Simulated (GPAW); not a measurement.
# Energy-loss spectra of Sb at finite momentum

What would EELS show for Sb at finite q?

Calculated with GPAW 26.7.0; DFT, PBE, plane-wave PAW (GPAW data sets), scalar-relativistic, RPA, finite momentum transfer.

**1. Starting point**

Symmetry: R-3m, No. 166, trigonal system. Conventional cell: a = 4.308 Å, b = 4.308 Å, c = 11.274 Å, α = 90.00°, β = 90.00°, γ = 120.00°. Nearest to Sb lie 3 Sb at 2.91 Å.

Coordinates:

```cif
data_structure
_symmetry_space_group_name_H-M 'R-3m:H'
_symmetry_Int_Tables_number 166
_cell_length_a 4.3084
_cell_length_b 4.3084
_cell_length_c 11.2740
_cell_angle_alpha 90.000
_cell_angle_beta 90.000
_cell_angle_gamma 120.000
_cell_volume 181.23
loop_
_atom_site_label
_atom_site_type_symbol
_atom_site_symmetry_multiplicity
_atom_site_Wyckoff_symbol
_atom_site_fract_x
_atom_site_fract_y
_atom_site_fract_z
_atom_site_occupancy
Sb1 Sb 6 c 0.00000 0.00000 0.76651 1
```

**2. Ground state**

The self-consistent density comes first; it also tells whether there is a gap, which decides the occupations and the need for a Drude term.

This step: DFT, PBE, plane-wave PAW (GPAW data sets), scalar-relativistic, ground state (GPAW 26.7.0).

gs.py reads:

```python
from ase import Atoms
from ase.dft.bandgap import bandgap
from gpaw import GPAW, PW, FermiDirac

atoms = Atoms(['Sb', 'Sb'],
              cell=[[2.154200000010, 1.243727949894, 3.758000000000],
                    [-2.154200000010, 1.243727949894, 3.758000000000],
                    [0.000000000000, -2.487455899788, 3.758000000000]],
              scaled_positions=[[0.766510000000, 0.766510000000, 0.766510000000],
                                [0.233490000000, 0.233490000000, 0.233490000000]],
              pbc=[True, True, True])
atoms.calc = GPAW(mode=PW(400), xc='PBE', kpts={'size': (6, 6, 6), 'gamma': True},
                  occupations=FermiDirac(0.05), maxiter=150, txt='gs.txt')
print('energy (eV)', atoms.get_potential_energy())
print('Fermi level (eV)', atoms.calc.get_fermi_level())
print('valence electrons', atoms.calc.get_number_of_electrons())
print('gap (eV)', bandgap(atoms.calc, output=None)[0])
print('direct gap (eV)', bandgap(atoms.calc, direct=True, output=None)[0])
atoms.calc.write('gs.gpw')
```

Run with:

```console
> OMP_NUM_THREADS=1 python gs.py
```

Numbers of over 12 decimals in the logs are rounded to 6 here.

Log:

```text
__  _  _
 | _ |_)|_||  |
 |__||  | ||/\| - 26.7.0

Versions:
  Python: 3.12.14
  ASE:    3.29.0
  Numpy:  2.5.5
  Scipy:  1.18.1
  Libxc:  7.0.0

Input parameters:
  mode=PW(ecut=400.0),
  kpts=MonkhorstPack(size=(6, 6, 6), gamma=True),
  maxiter=150,
  occupations=Occupations(name='fermi-dirac', width=0.05, fixmagmom=False),
  xc=XC(name='PBE')

Diagonalizing LCAO Hamiltonian
Converting LCAO to pw mode

       Sb

[...]
| band index |      eig [eV] | occ [0-2] |
|          0 |       -22.505 |     2.000 |
|        ... |               |           |
|          7 |       -22.300 |     2.000 |
|          8 |       -22.223 |     2.000 |
[...]
|         16 |         9.638 |     0.000 |
|         17 |         9.638 |     0.000 |

No gap
No difference between direct/indirect transitions

--- standard output ---
energy (eV) -8.565505
Fermi level (eV) 6.987137
valence electrons 30.0
gap (eV) 0.0
direct gap (eV) 0.0
[key lines of the parts left out:]
Converged in 9 steps
Free energy:      -8.566849
dipole moment: (-0.000000, -0.000000, -0.000002)  # |e|*Ang
```

Run time: 11 s. Hardware: 1 thread of Arm Neoverse V2, shared host; peak memory 0.14 GiB.

Read-outs, printed or worked out from the files:

```
energy       : -8.566 eV
Fermi energy : 6.987 eV
electrons    : 30
```

There are states at the Fermi level within the smearing, so the occupations stay smeared.

**3. Bands for the response**

The response needs many more empty bands than the density does.

This step: DFT, PBE, plane-wave PAW (GPAW data sets), scalar-relativistic, bands at fixed density (GPAW 26.7.0).

nscf.py reads:

```python
from ase.dft.bandgap import bandgap
from gpaw import GPAW, FermiDirac

calc = GPAW('gs.gpw').fixed_density(kpts={'size': (18, 18, 18), 'gamma': True}, nbands=51, convergence={'bands': 45},
                                    occupations=FermiDirac(0.05), txt='nscf.txt')
print('gap (eV)', bandgap(calc, output=None)[0])
print('direct gap (eV)', bandgap(calc, direct=True, output=None)[0])
print('top band over the Fermi level (eV)', min(calc.get_eigenvalues(kpt=k)[44] for k in range(len(calc.get_ibz_k_points()))) - calc.get_fermi_level())
calc.write('full.gpw', mode='all')
```

Run with:

```console
> OMP_NUM_THREADS=1 python nscf.py
```

Log:

```text
Diagonalizing LCAO Hamiltonian
Converting LCAO to pw mode
convergence criteria:
- Maximum integral of absolute [eigenst]ate change: 4e-08 eV^2 / valence electron
maximum number of iterations: 150

SCF iterations
|iter     |      energy | eigst |  dens |
|iter:   1||             | +3.55 |       |
|iter:   2||             | +2.30 |       |
|iter:   3||             | +1.49 |       |
[...]
|iter:  14||             | -6.42 |       |
|iter:  15||             | -6.99 |       |
|iter:  16||             | -7.47c|       |
SCF steps: 16
  __  _  _
 | _ |_)|_||  |
 |__||  | ||/\| - 26.7.0

Versions:
  Python: 3.12.14
  ASE:    3.29.0
  Numpy:  2.5.5
  Scipy:  1.18.1
  Libxc:  7.0.0

Input parameters:
  mode=PW(ecut=400.0),
  convergence={'bands': 45},
  gpts=array([21, 21, 21]),
  kpts=MonkhorstPack(size=(18, 18, 18), gamma=True),
  maxiter=150,
  nbands=51,
  occupations=Occupations(name='fermi-dirac', width=0.05, fixmagmom=False),
  parallel={},
  xc=XC(name='PBE')

--- standard output ---
gap (eV) 0.0
direct gap (eV) 0.0
top band over the Fermi level (eV) 26.894888
```

The job ended after 15 min (1 thread; peak memory 0.78 GiB).

**4. Loss at finite momentum**

At finite momentum transfer the loss function −Im 1/ε shows plasmons and single-particle transitions.

This step: DFT, PBE, plane-wave PAW (GPAW data sets), scalar-relativistic, RPA, finite momentum transfer (GPAW 26.7.0).

eels.py reads:

```python
import numpy as np
from gpaw.response.df import DielectricFunction

df = DielectricFunction('full.gpw', frequencies={'type': 'nonlinear', 'domega0': 0.03, 'omega2': 8},
                        ecut=50,
                        eta=0.1,
                        nbands=45,
                        txt='df.txt')
for i, q_c in enumerate([[0.0000000000, 0.1111111111, 0.0000000000], [0.0000000000, 0.2222222222, 0.0000000000], [0.0000000000, 0.5000000000, 0.0000000000]]):
    df.get_eels_spectrum(xc='RPA', q_c=np.array(q_c), filename=f'eels_{i}.csv')
```

Run with:

```console
> OMP_NUM_THREADS=1 python eels.py
```

Log:

```text
Using integrator: PointIntegrator
NonLinearFrequencyDescriptor(from 0.000 to 61.014 eV, 490 points)
Nonperiodic BCs:  [False False False]
Using integrator: PointIntegrator
NonLinearFrequencyDescriptor(from 0.000 to 61.014 eV, 490 points)
Nonperiodic BCs:  [False False False]
Using integrator: PointIntegrator

Calculating chi0 body with:
    Ground state adapter containing:
    Number of spins: 1
    Number of kpoints: 5832
    Number of irreducible kpoints: 580
    Number of completely occupied states: 14
    Number of partially occupied states: 18

    Linear response parametrization:
    q_c: [0.0, 0.1111111111, 0.0]
    Number of frequency points: 490
    Planewave cutoff: 50.0
    Number of bands: 45
    Number of planewaves: 58
    Broadening (eta): 0.1

Integrating chi0 body.

Symmetries of q_c:
    Direct symmetries (Uq -> q): 2
    Indirect symmetries (TUq -> q): 0
In total 2 allowed symmetries.

3078 groups of equivalent kpoints. 47.222222% reduction.

Integral kind: spectral function
```

The job ended after 12 min (1 thread; peak memory 0.32 GiB).

This step gave:

| Quantity | Value |
| --- | --- |
| centre of weight of the strongest loss peak in the window | 15.83 eV |

The momentum lies along (-0.82, 0.47, 0.31); shown as far as the bands summed reach, 27 eV. Table of loss function −Im 1/ε(q,E) by energy loss; read off at these points:

| energy loss (eV) | q = 0.20 Å⁻¹ | q = 0.39 Å⁻¹ | q = 0.89 Å⁻¹ |
| --- | --- | --- | --- |
| 0.00 | 0 | 0 | 0 |
| 0.50 | 0.00320 | 0.00174 | 8.5e-4 |
| 1.00 | 0.00670 | 0.00524 | 0.00304 |
| 1.50 | 0.0114 | 0.00833 | 0.00789 |
| 2.00 | 0.0153 | 0.0139 | 0.0147 |
| 2.50 | 0.0192 | 0.0192 | 0.0233 |
| 3.00 | 0.0244 | 0.0252 | 0.0322 |
| 3.50 | 0.0411 | 0.0318 | 0.0464 |
| 4.00 | 0.0584 | 0.0340 | 0.0673 |
| 4.50 | 0.0904 | 0.0475 | 0.0763 |
| 5.00 | 0.122 | 0.0667 | 0.0974 |
| 5.50 | 0.159 | 0.100 | 0.114 |
| 6.00 | 0.152 | 0.150 | 0.140 |
| 6.50 | 0.173 | 0.208 | 0.165 |
| 7.00 | 0.224 | 0.271 | 0.193 |
| 7.50 | 0.217 | 0.300 | 0.231 |
| 8.00 | 0.221 | 0.326 | 0.261 |
| 8.50 | 0.237 | 0.316 | 0.330 |
| 9.00 | 0.265 | 0.311 | 0.393 |
| 9.50 | 0.320 | 0.341 | 0.441 |
| 10.00 | 0.366 | 0.371 | 0.417 |
| 10.50 | 0.450 | 0.432 | 0.387 |
| 11.00 | 0.548 | 0.508 | 0.378 |
| 11.50 | 0.669 | 0.607 | 0.443 |
| 12.00 | 0.837 | 0.726 | 0.478 |
| 12.50 | 1.05 | 0.860 | 0.488 |
| 13.00 | 1.32 | 1.07 | 0.553 |
| 13.50 | 1.77 | 1.38 | 0.581 |
| 14.00 | 2.31 | 1.65 | 0.622 |
| 14.50 | 2.77 | 1.95 | 0.743 |
| 15.00 | 2.97 | 2.21 | 0.799 |
| 15.50 | 2.82 | 2.55 | 0.954 |
| 16.00 | 2.99 | 2.85 | 1.08 |
| 16.50 | 3.08 | 3.17 | 1.24 |
| 16.75 | 3.20 | 3.28 | 1.31 |
| 17.00 | 3.04 | 3.21 | 1.40 |
| 17.50 | 2.43 | 2.77 | 1.66 |
| 18.00 | 1.81 | 2.19 | 1.84 |
| 18.50 | 1.48 | 1.64 | 2.09 |
| 19.00 | 1.08 | 1.35 | 2.24 |
| 19.21 | 0.947 | 1.23 | 2.24 |
| 19.50 | 0.797 | 1.01 | 2.21 |
| 20.00 | 0.625 | 0.809 | 2.04 |
| 20.50 | 0.485 | 0.636 | 1.77 |
| 21.00 | 0.407 | 0.494 | 1.53 |
| 21.50 | 0.333 | 0.420 | 1.24 |
| 22.00 | 0.280 | 0.338 | 1.01 |
| 22.50 | 0.242 | 0.286 | 0.806 |
| 23.00 | 0.208 | 0.236 | 0.655 |
| 23.50 | 0.179 | 0.206 | 0.506 |
| 24.00 | 0.153 | 0.176 | 0.405 |
| 24.50 | 0.132 | 0.145 | 0.337 |
| 25.00 | 0.113 | 0.131 | 0.275 |
| 25.50 | 0.104 | 0.111 | 0.235 |
| 26.00 | 0.0913 | 0.0969 | 0.191 |
| 26.50 | 0.0808 | 0.0849 | 0.155 |

The loss function −Im 1/ε(q,E) (q = 0.20 Å⁻¹) has its highest peak at 16.7 eV.

**5. What came out**

| Quantity | Value |
| --- | --- |
| centre of weight of the strongest loss peak in the window (loss at finite momentum, q = 0.20 per Å) | 15.8 eV |

**Reading.** At q = 0.20 Å⁻¹ the loss function has distinct maxima near 14.9 eV and 16.7 eV. Heights and fine structure depend on the k-mesh and the broadening typed. Spin-orbit coupling is left out although heavy atoms are present. The window ends at 27 eV, and stronger loss can lie above it. Besides steps told in other documents, this task had 1 step that the program refused or didn't finish; those not told in a step above aren't shown.

[Machine, clock and banner lines and Python warnings are left out of the logs.]

[Logs are printed without paths, hosts, clocks, repeated set-up lines and the standing remarks that a program may print on its own settings, such as how far it seeks lower states.]

[Hosts, paths, dates, database ids (printed as entryN), source tags and the programs' standing remarks are cut or masked in the printed files.]
